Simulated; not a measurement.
## FeAg2SnS4 (Hocartite): parallel and opposed starts

Aim: find out whether FeAg2SnS4 (Hocartite) carries moments, and which collinear order costs least.

Main program and level: unnamed code; PBEsol; plane-wave spin-polarised DFT, collinear, default PAW files, self-consistent single point.

Most raw output is cut from this account.

In doubt: couplings from runs with rigid moments are approximate, which bears on exchange couplings and what follows from them.

**1. Set-up**

The structure is tetragonal, space group I-42m (No. 121). The conventional cell has a = 5.740 Å, b = 5.740 Å, c = 10.960 Å, α = 90.00°, β = 90.00°, γ = 90.00°. Nearest to Fe lie 4 S at 2.46 Å. Ag has 4 S at 2.41 Å nearest. Nearest to Sn lie 4 S at 2.53 Å. Nearest to S lie 2 Ag at 2.41 Å and 1 Fe at 2.46 Å and 1 Sn at 2.53 Å. Farther neighbours and most contacts between anions are not listed.

**2. Order 1, typed as ferro +**

The first start has every moment pointing the same way.

The input, input.yaml:

```yaml
crystal:
  lattice:
    - [-2.87, 2.87, 5.48]
    - [2.87, -2.87, 5.48]
    - [2.87, 2.87, -5.48]
  atoms:
    - { symbol: Fe, position: [0.0, 0.0, 0.0], spin: 4.0 }
    - { symbol: Ag, position: [0.25, 0.75, 0.5] }
    - { symbol: Ag, position: [0.75, 0.25, 0.5] }
    - { symbol: Sn, position: [0.5, 0.5, 0.0] }
    - { symbol: S, position: [0.377, 0.377, 0.49] }
    - { symbol: S, position: [0.623, 0.113, 0.0] }
    - { symbol: S, position: [0.887, 0.887, 0.51] }
    - { symbol: S, position: [0.113, 0.623, 0.0] }
magnetization:
  spin_polarized: true
kpoints:
  mp_grid: { grid: [8, 8, 8] }
hamiltonian:
  xc: pbesol
scf:
  occupations: { method: fermi_dirac, width: 0.1 }
checkpoint:
  write: ground.run
  compress: false
  write_wavefunctions: false
  write_every: 100000
```

Started as:

```bash
> dft run input.yaml --threads 4 --pin off --max-ram 8192MiB --backend cpu --events-out ev --progress --plain --runs-dir out
```

It took 37 s on 4 threads of Arm Neoverse V2, shared host; peak memory 1.1 GiB; 2.5 min of CPU time.

Site moment by atom:

```tsv
atom	site moment (μB)
Fe1	3.27
Ag2	0.05
Ag3	0.05
Sn4	-0.01
S5	0.06
S6	0.06
S7	0.06
S8	0.06
```

The run ends ferromagnetic, with moments up to 3.27 μB.

**3. Run 2 (antiferro q=(0,0,1/2) +−)**

Wavevectors q are in fractions of the reciprocal vectors of the first cell as typed.

Now an order with opposed moments, at the same cutoff and smearing.

This order needs a doubled cell of 16 atoms.

The input, input.yaml:

```yaml
crystal:
  lattice:
    - [-2.87, 2.87, 5.48]
    - [2.87, -2.87, 5.48]
    - [5.74, 5.74, -10.96]
  atoms:
    - { symbol: Fe, position: [0.0, 0.0, 0.0], spin: 4.0 }
    - { symbol: Fe, position: [0.0, 0.0, 0.5], spin: -4.0 }
    - { symbol: Ag, position: [0.25, 0.75, 0.25] }
    - { symbol: Ag, position: [0.25, 0.75, 0.75] }
    - { symbol: Ag, position: [0.75, 0.25, 0.25] }
    - { symbol: Ag, position: [0.75, 0.25, 0.75] }
    - { symbol: Sn, position: [0.5, 0.5, 0.0] }
    - { symbol: Sn, position: [0.5, 0.5, 0.5] }
    - { symbol: S, position: [0.377, 0.377, 0.245] }
    - { symbol: S, position: [0.377, 0.377, 0.745] }
    - { symbol: S, position: [0.623, 0.113, 0.0] }
    - { symbol: S, position: [0.623, 0.113, 0.5] }
    - { symbol: S, position: [0.887, 0.887, 0.255] }
    - { symbol: S, position: [0.887, 0.887, 0.755] }
    - { symbol: S, position: [0.113, 0.623, 0.0] }
    - { symbol: S, position: [0.113, 0.623, 0.5] }
magnetization:
  spin_polarized: true
kpoints:
  mp_grid: { grid: [8, 8, 4] }
hamiltonian:
  xc: pbesol
scf:
  occupations: { method: fermi_dirac, width: 0.1 }
checkpoint:
  write: ground.run
  compress: false
  write_wavefunctions: false
  write_every: 100000
```

Elapsed: 1.7 min, on 4 threads; peak memory 2.9 GiB.

Site moment by atom:

```tsv
atom	site moment (μB)
Fe1	3.27
Fe2	-3.27
Ag3	0.00
Ag4	0.00
Ag5	0.00
Ag6	0.00
Sn7	0.00
Sn8	0.00
S9	0.07
S10	-0.07
S11	0.05
S12	-0.05
S13	-0.07
S14	0.07
S15	0.05
S16	-0.05
```

The run ends antiferromagnetic, with moments up to 3.27 μB, 1.02 meV an atom below the first run in free energy.

**4. Run 3 (antiferro q=(0,1/2,0) +−)**

The density is converged from the given moments; the state reached depends on that start.

The cell is doubled to 16 atoms to hold this order.

This run holds the same structure in another cell (b 6.819 → 13.639 Å, c 13.639 → 6.819 Å).

The input, input.yaml:

```yaml
crystal:
  lattice:
    - [-2.87, 2.87, 5.48]
    - [5.74, -5.74, 10.96]
    - [2.87, 2.87, -5.48]
  atoms:
    - { symbol: Fe, position: [0.0, 0.0, 0.0], spin: 4.0 }
    - { symbol: Fe, position: [0.0, 0.5, 0.0], spin: -4.0 }
    - { symbol: Ag, position: [0.25, 0.375, 0.5] }
    - { symbol: Ag, position: [0.25, 0.875, 0.5] }
    - { symbol: Ag, position: [0.75, 0.125, 0.5] }
    - { symbol: Ag, position: [0.75, 0.625, 0.5] }
    - { symbol: Sn, position: [0.5, 0.25, 0.0] }
    - { symbol: Sn, position: [0.5, 0.75, 0.0] }
    - { symbol: S, position: [0.377, 0.1885, 0.49] }
    - { symbol: S, position: [0.377, 0.6885, 0.49] }
    - { symbol: S, position: [0.623, 0.0565, 0.0] }
    - { symbol: S, position: [0.623, 0.5565, 0.0] }
    - { symbol: S, position: [0.887, 0.4435, 0.51] }
    - { symbol: S, position: [0.887, 0.9435, 0.51] }
    - { symbol: S, position: [0.113, 0.3115, 0.0] }
    - { symbol: S, position: [0.113, 0.8115, 0.0] }
magnetization:
  spin_polarized: true
kpoints:
  mp_grid: { grid: [8, 4, 8] }
hamiltonian:
  xc: pbesol
scf:
  occupations: { method: fermi_dirac, width: 0.1 }
checkpoint:
  write: ground.run
  compress: false
  write_wavefunctions: false
  write_every: 100000
```

The job ended after 2.4 min (4 threads; peak memory 3.6 GiB; 9.6 min of CPU time).

Site moment by atom:

```tsv
atom	site moment (μB)
Fe1	3.26
Fe2	-3.26
Ag3	-0.02
Ag4	0.02
Ag5	0.02
Ag6	-0.02
Sn7	0.00
Sn8	0.00
S9	0.05
S10	-0.05
S11	0.05
S12	-0.05
S13	-0.05
S14	0.05
S15	-0.05
S16	0.05
```

The run ends antiferromagnetic, with moments up to 3.26 μB, 0.845 meV an atom below the first run in free energy.

**5. Energies of the orders**

Lowest of the starts tried; no proof of the ground state. Ranking, by row:

```tsv
typed order	final state	order kept	energy over the lowest (meV an atom)	energy (meV a magnetic atom)	largest moment (μB)	net moment (μB a cell)	atoms
antiferro q=(0,0,1/2) +-	antiferromagnetic	yes	0	0	3.268	0	16
antiferro q=(0,1/2,0) +-	antiferromagnetic	yes	0.179	1.434	3.258	0	16
ferro +	ferromagnetic	yes	1.024	8.196	3.273	3.973	8
```

**6. Against a Heisenberg model**

Couplings from a run on the lowest state (rigid moments), the nearest shells, then any above a tenth of the largest J:

```tsv
pair	distance (Å)	mean J (meV)	range within the shell (meV)
Fe–Fe	5.74	-0.657	0
Fe–Fe	6.82	-0.631	0.048
Fe–Fe	8.12	-0.0792	0.072
Fe–Fe	10.60	-0.0660	0.0080
```

With E = −Σ J e·e over ordered pairs, summed pair by pair out to 10.96 Å, the orders cost (meV a magnetic atom):

```tsv
typed order	self-consistent	from the couplings
antiferro q=(0,0,1/2) +-	0.0	0.0
antiferro q=(0,1/2,0) +-	1.4	2.3
ferro +	8.2	11.5
```

**7. Summary of results**

| Item | Value |
| --- | --- |
| lowest state found | antiferromagnetic (typed antiferro q=(0,0,1/2) +−) |
| largest site moment in that state | 3.27 μB |
| net moment a cell in that state | 0 μB |
| next state | antiferromagnetic, 1.43 meV a magnetic atom higher |

What this shows: Of the runs that finished, the antiferromagnetic state from the start «antiferro q=(0,0,1/2) +−» lies lowest, with moments up to 3.27 μB, 1.4 meV a magnetic atom below the next, another antiferromagnetic state. The two lowest states lie so close that the mesh, the functional or spin–orbit coupling could swap them. The moments on Fe change by no more than 1 % between the orders, so they keep their size. A coupling run on the lowest state with moments reads a negative rotation (-2.2 meV a cell at q = (0.20, 0.20, -0.40) of its cell, a point of a coarse mesh), so another order, collinear or not, may lie lower; for orders in the ranking the self-consistent energies outweigh this reading. The couplings rank the orders as the self-consistent runs do; the largest miss is 3.29 meV, on an order at 8.20 meV. These are free energies at a smearing of 0.1 eV; extrapolated to zero width the step to the next state is 2.95 meV a magnetic atom.

What this leaves open: Only free energies at a smearing of 0.1 eV are compared; with states at the Fermi level the differences shift at zero width. Only 3 distinct collinear end states were compared; further patterns, canted and longer-period orders are not in the ranking. The cell is a database entry; whether it is the phase that this substance takes at low temperature was not checked, so the results belong to this structure alone.

[Logs and program files are shortened in this print: banners, set-up blocks, solver, clock and traceback lines can be left out without a mark of their own.]

[Logs are printed without paths, hosts, clocks, repeated set-up lines and the standing remarks that a program may print on its own settings, such as how far it seeks lower states.]

[Hosts, paths, dates, database ids (printed as entryN), source tags and the programs' standing remarks are cut or masked in the printed files.]

[Where a cell is said to come from a database of computed structures, the database is the Materials Project.]
